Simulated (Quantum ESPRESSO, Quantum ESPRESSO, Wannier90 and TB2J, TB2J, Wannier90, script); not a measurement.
# TB2J couplings of NiS against self-consistent energies

Aim: exchange couplings of NiS from a Wannier model, and a test of them on the energies of other orders.

Calculated with Quantum ESPRESSO, Wannier90 and TB2J; PBE with U = 6 eV on Ni, plane waves, collinear spins.

Most raw output is cut from this account.

**1. Set-up**

It takes space group P6_3mc (No. 186, hexagonal). The conventional cell has a = 3.446 Å, b = 3.446 Å, c = 5.405 Å, α = 90.00°, β = 90.00°, γ = 120.00°. Nearest to Ni lie 6 S at 2.33 to 2.48 Å. Nearest to S lie 6 Ni at 2.33 to 2.48 Å. Farther neighbours and most contacts between anions are not listed.

The cell is taken from the Crystallography Open Database. 

**2. Collinear state**

Isotropic couplings come from the two spin channels of a collinear state, so this run has no spin–orbit coupling. It also sets the energy scale for the windows.

Starting order: parallel moments.

scf.in reads:

```
&control
  calculation = 'scf', prefix = 'w', outdir = './tmp', pseudo_dir = './pseudo'
/
&system
  ibrav = 0, nat = 4, ntyp = 2
  ecutwfc = 83
  occupations = 'smearing', smearing = 'fd', degauss = 0.003675
  nbnd = 31
  nspin = 2
  starting_magnetization(1) = 0.167
/
&electrons
  conv_thr = 1e-09, mixing_beta = 0.2, mixing_mode = 'TF', electron_maxstep = 100
/
CELL_PARAMETERS angstrom
 3.44560000 0.00000000 0.00000000
 -1.72280000 2.98397713 0.00000000
 0.00000000 0.00000000 5.40500000
ATOMIC_SPECIES
 Ni 1.0 Ni.upf
 S 1.0 S.upf
ATOMIC_POSITIONS crystal
 Ni 0.00000000 0.00000000 0.00000000
 Ni 0.00000000 0.00000000 0.50000000
 S 0.33333333 0.66666667 0.27500000
 S 0.66666667 0.33333333 0.77500000
K_POINTS automatic
 7 7 4 0 0 0
HUBBARD ortho-atomic
 U Ni-3d 6.0
```

Started as:

```sh
$ OMP_NUM_THREADS=1 mpirun -n 4 pw.x -nk 4 -in scf.in > scf.out
```

Run time: 99 s. Hardware: 4 MPI ranks of Arm Neoverse V1, shared host; 6.6 min of CPU time.

Read from the output:

```
Fermi energy           : 12.83 eV
magnetization          : 3.97 μB
absolute magnetization : 3.98 μB
```

Spin moment in the sphere by atom:

```
atom  spin moment in the sphere (μB)
 Ni1                            1.56
 Ni2                            1.56
  S3                            0.28
  S4                            0.28
```

The run ends ferromagnetic, in the typed pattern.

**3. Non-self-consistent run**

This interface needs every point of a uniform mesh, without symmetry, and many empty states for the outer window.

nscf.in reads:

```
&control
  calculation = 'nscf', prefix = 'w', outdir = './tmp', pseudo_dir = './pseudo', verbosity = 'low'
/
&system
  ibrav = 0, nat = 4, ntyp = 2
  ecutwfc = 83
  occupations = 'smearing', smearing = 'fd', degauss = 0.003675
  nbnd = 40
  nspin = 2
  starting_magnetization(1) = 0.167
  nosym = .true., noinv = .true.
/
&electrons
  conv_thr = 1e-09, mixing_beta = 0.2, mixing_mode = 'TF', electron_maxstep = 100, diago_full_acc = .true.
/
CELL_PARAMETERS angstrom
 3.44560000 0.00000000 0.00000000
 -1.72280000 2.98397713 0.00000000
 0.00000000 0.00000000 5.40500000
ATOMIC_SPECIES
 Ni 1.0 Ni.upf
 S 1.0 S.upf
ATOMIC_POSITIONS crystal
 Ni 0.00000000 0.00000000 0.00000000
 Ni 0.00000000 0.00000000 0.50000000
 S 0.33333333 0.66666667 0.27500000
 S 0.66666667 0.33333333 0.77500000
K_POINTS crystal
75
 0.0000000000 0.0000000000 0.0000000000 0.01333333
 0.0000000000 0.0000000000 0.3333333333 0.01333333
 0.0000000000 0.0000000000 0.6666666667 0.01333333
 ... (the rest of the uniform mesh)
HUBBARD ortho-atomic
 U Ni-3d 6.0
```

Started as:

```sh
$ OMP_NUM_THREADS=1 mpirun -n 4 pw.x -nk 4 -in nscf.in > nscf.out
```

It took 1.9 min on 4 MPI ranks; 7.8 min of CPU time.

**4. The interface to Wannier90, spin up**

Overlaps and projections are written for Wannier90; the same call with spin_component = 'down' serves the other channel.

pw2wan.in reads:

```
&inputpp
  outdir = './tmp', prefix = 'w', seedname = 'w_up'
  write_mmn = .true., write_amn = .true., spin_component = 'up'
/
```

Started as:

```sh
$ OMP_NUM_THREADS=1 mpirun -n 4 pw2wannier90.x -in pw2wan.in > pw2wannier90_up.out
```

Wall time 24 s (4 MPI ranks); 97 s of CPU time.

**5. Wannier90, spin up**

The subspace is chosen for smoothness across the zone with the frozen states kept; with no localisation steps the functions are the projections of the trial orbitals on that subspace.

w_up.win reads:

```
num_wann = 20
num_bands = 32
exclude_bands = 1-8
dis_win_max = 26.44
dis_froz_max = 15.83
dis_num_iter = 200
dis_conv_tol = 1e-7
dis_mix_ratio = 0.8
num_iter = 0
conv_tol = 1e-6
conv_window = 4
num_print_cycles = 50
guiding_centres = true
write_hr = true
write_xyz = true
begin projections
f=0.000000,0.000000,0.000000:s;d
f=0.000000,0.000000,0.500000:s;d
f=0.333333,0.666667,0.275000:s;p
f=0.666667,0.333333,0.775000:s;p
end projections
begin unit_cell_cart
ang
 3.44560000 0.00000000 0.00000000
 -1.72280000 2.98397713 0.00000000
 0.00000000 0.00000000 5.40500000
end unit_cell_cart
begin atoms_frac
Ni 0.00000000 0.00000000 0.00000000
Ni 0.00000000 0.00000000 0.50000000
S 0.33333333 0.66666667 0.27500000
S 0.66666667 0.33333333 0.77500000
end atoms_frac
mp_grid = 5 5 3
begin kpoints
 0.0000000000 0.0000000000 0.0000000000
 0.0000000000 0.0000000000 0.3333333333
 0.0000000000 0.0000000000 0.6666666667
 ... (the rest of the uniform mesh)
end kpoints
```

Started as:

```sh
$ OMP_NUM_THREADS=1 mpirun -n 4 wannier90.x w_up > wannier90_up.out
```

Read from the output:

```
gauge-invariant spread : 17.63 Å²
diagonal spread        : 0.09813 Å²
off-diagonal spread    : 7.337 Å²
total spread           : 25.07 Å²
```

Interpolated by postw90 (geninterp) along a path through the zone, the model misses the run's bands near the Fermi energy by 16 meV r.m.s. (69 meV at most).

**6. Wannier90, spin down**

w_dn.win is the same file as w_up.win; the overlaps are those of the other spin channel.

Started as:

```sh
$ OMP_NUM_THREADS=1 mpirun -n 4 wannier90.x w_dn > wannier90_dn.out
```

Wannier90's subspace iteration was stopped at its cap, which is common practice; the check of the interpolation is the first test of the model.

This step gave:

| Quantity | Value |
| --- | --- |
| gauge-invariant spread | 17.49 Å² |
| diagonal spread | 0.2981 Å² |
| off-diagonal spread | 9.489 Å² |
| total spread | 27.28 Å² |

Interpolated by postw90 (geninterp) along a path through the zone, the model misses the run's bands near the Fermi energy by 39 meV r.m.s. (209 meV at most).

**7. Couplings by TB2J, mesh 9×9×5**

TB2J builds Green's functions from the two spin models and rotates the on-site exchange splitting of each magnetic atom.

Started as:

```sh
$ OMP_NUM_THREADS=1 wann2J.py --posfile POSCAR --efermi 12.8280 --kmesh 9 9 5 --elements Ni --prefix_up w_up --prefix_down w_dn --emin -16.6 --nz 60 --rcut 8 --np 1 --output_path TB2J_results > tb2j.out
```

The first shells (meV; mean, least and largest); the sums below use all pairs:

```
 pair  distance (Å)  pairs     mean    least  largest
Ni-Ni         2.703      4    -11.3    -11.3    -11.3
Ni-Ni         3.446     12    0.755    0.669    0.830
Ni-Ni         4.379     24    -4.49    -4.59    -4.37
Ni-Ni         5.405      4     1.82     1.79     1.84
Ni-Ni         5.968     12   0.0594   0.0536   0.0642
Ni-Ni         6.410     24    0.601    0.561    0.636
Ni-Ni         6.551     24  -0.0696  -0.0954  -0.0374
Ni-Ni         6.891     12   -0.208   -0.241   -0.178
```

A run on the coarser mesh 5×5×3 gave -15.1 meV for the first shell, so the couplings aren't converged in the mesh.

**8. Order with parallel moments ++**

Each order is converged on its own, with no rigid moments, to test what the couplings predict.

order.in reads:

```
&control
  calculation = 'scf', prefix = 'w', outdir = './tmp', pseudo_dir = './pseudo'
/
&system
  ibrav = 0, nat = 4, ntyp = 2
  ecutwfc = 83
  occupations = 'smearing', smearing = 'fd', degauss = 0.003675
  nspin = 2
  starting_magnetization(1) = 0.167
/
&electrons
  conv_thr = 1e-07, mixing_beta = 0.25, mixing_mode = 'local-TF', electron_maxstep = 100
/
CELL_PARAMETERS angstrom
 3.44560000 0.00000000 0.00000000
 -1.72280000 2.98397713 0.00000000
 0.00000000 0.00000000 5.40500000
ATOMIC_SPECIES
 Ni 1.0 Ni.upf
 S 1.0 S.upf
ATOMIC_POSITIONS crystal
 Ni 0.00000000 0.00000000 0.00000000
 Ni 0.00000000 0.00000000 0.50000000
 S 0.33333333 0.66666667 0.27500000
 S 0.66666667 0.33333333 0.77500000
K_POINTS automatic
 10 10 6 0 0 0
HUBBARD ortho-atomic
 U Ni-3d 6.0
```

Started as:

```sh
$ OMP_NUM_THREADS=1 mpirun -n 4 pw.x -nk 4 -in order.in > order.out
```

Run time: 2.3 min. Hardware: 4 MPI ranks.

The typed signs were kept, and the largest moment is 1.56 μB.

**9. Order antiferro +−**

The next order is run with the same settings on a mesh of roughly like spacing.

Changes to order.in since step 8:

```diff
@@ -4,3 +4,3 @@
 &system
-  ibrav = 0, nat = 4, ntyp = 2
+  ibrav = 0, nat = 4, ntyp = 3
   ecutwfc = 83
@@ -9,2 +9,3 @@
   starting_magnetization(1) = 0.167
+  starting_magnetization(2) = -0.167
 /
@@ -18,7 +19,8 @@
 ATOMIC_SPECIES
- Ni 1.0 Ni.upf
+ Ni1 1.0 Ni.upf
+ Ni2 1.0 Ni.upf
  S 1.0 S.upf
 ATOMIC_POSITIONS crystal
- Ni 0.00000000 0.00000000 0.00000000
- Ni 0.00000000 0.00000000 0.50000000
+ Ni1 0.00000000 0.00000000 0.00000000
+ Ni2 0.00000000 0.00000000 0.50000000
  S 0.33333333 0.66666667 0.27500000
@@ -28,2 +30,3 @@
 HUBBARD ortho-atomic
- U Ni-3d 6.0
+ U Ni1-3d 6.0
+ U Ni2-3d 6.0
```

Wall time 1.8 min (4 MPI ranks).

The typed signs were kept, and the largest moment is 1.38 μB.

**10. Order antiferro q=(0,1/2,0) +−−+**

Changes to order.in since step 9:

```diff
@@ -4,3 +4,3 @@
 &system
-  ibrav = 0, nat = 4, ntyp = 3
+  ibrav = 0, nat = 8, ntyp = 3
   ecutwfc = 83
@@ -16,3 +16,3 @@
  3.44560000 0.00000000 0.00000000
- -1.72280000 2.98397713 0.00000000
+ -3.44560000 5.96795426 0.00000000
  0.00000000 0.00000000 5.40500000
@@ -24,7 +24,11 @@
  Ni1 0.00000000 0.00000000 0.00000000
+ Ni2 0.00000000 0.50000000 0.00000000
  Ni2 0.00000000 0.00000000 0.50000000
- S 0.33333333 0.66666667 0.27500000
- S 0.66666667 0.33333333 0.77500000
+ Ni1 0.00000000 0.50000000 0.50000000
+ S 0.33333333 0.33333333 0.27500000
+ S 0.33333333 0.83333333 0.27500000
+ S 0.66666667 0.16666667 0.77500000
+ S 0.66666667 0.66666667 0.77500000
 K_POINTS automatic
- 10 10 6 0 0 0
+ 10 5 6 0 0 0
 HUBBARD ortho-atomic
```

Wall time 12 min (4 MPI ranks); 48 min of CPU time.

The typed signs were kept, and the largest moment is 1.46 μB.

**11. Prediction against energy**

With E = −Σ J e·e over ordered pairs, the couplings give each order's energy by summing J times the product of the signs. Wavevectors q are fractions of the reciprocal vectors of the primitive cell. Both columns are counted from the first order, in meV a magnetic atom.

```
                     order  largest moment (μB)  self-consistent  from the couplings
                  ferro ++                 1.56              0.0                 0.0
              antiferro +−                 1.38           -236.6              -156.5
antiferro q=(0,1/2,0) +−−+                 1.46           -134.4               -67.8
```

**12. What came out**

```
energy of antiferro +− above the first order               : -236.6 meV self-consistent, -156.5 meV from the couplings
energy of antiferro q=(0,1/2,0) +−−+ above the first order : -134.4 meV self-consistent, -67.8 meV from the couplings
```

For antiferro +− the couplings predict -156.5 meV and the self-consistent runs give -236.6 meV, a ratio of 0.66. The moment changes from 1.56 to 1.38 μB, so the two orders aren't linked by a rigid rotation alone. For antiferro q=(0,1/2,0) +−−+ the couplings predict -67.8 meV and the self-consistent runs give -134.4 meV, a ratio of 0.50. Of the orders run, antiferro +− lies lowest. The couplings aren't converged in the mesh, so the ratios are rough. The couplings reach to 7.4 Å, describe small rotations about one state, and rest on the on-site splitting alone; TB2J also has known faults with misplaced Wannier centres. Other orders than these were not tried.

[Logs and program files are shortened in this print: banners, set-up blocks, solver, clock and traceback lines can be left out without a mark of their own.]

[Logs are printed without paths, hosts, clocks, repeated set-up lines and the standing remarks that a program may print on its own settings, such as how far it seeks lower states.]

[Hosts, paths, dates, database ids (printed as entryN), source tags and the programs' standing remarks are cut or masked in the printed files.]

[Where a cell is said to come from a database of computed structures, the database is the Materials Project.]

[Lattice constants of own cells that a recipe calls measured were typed without a cited source.]

[This study's Quantum ESPRESSO runs used version 7.5.]
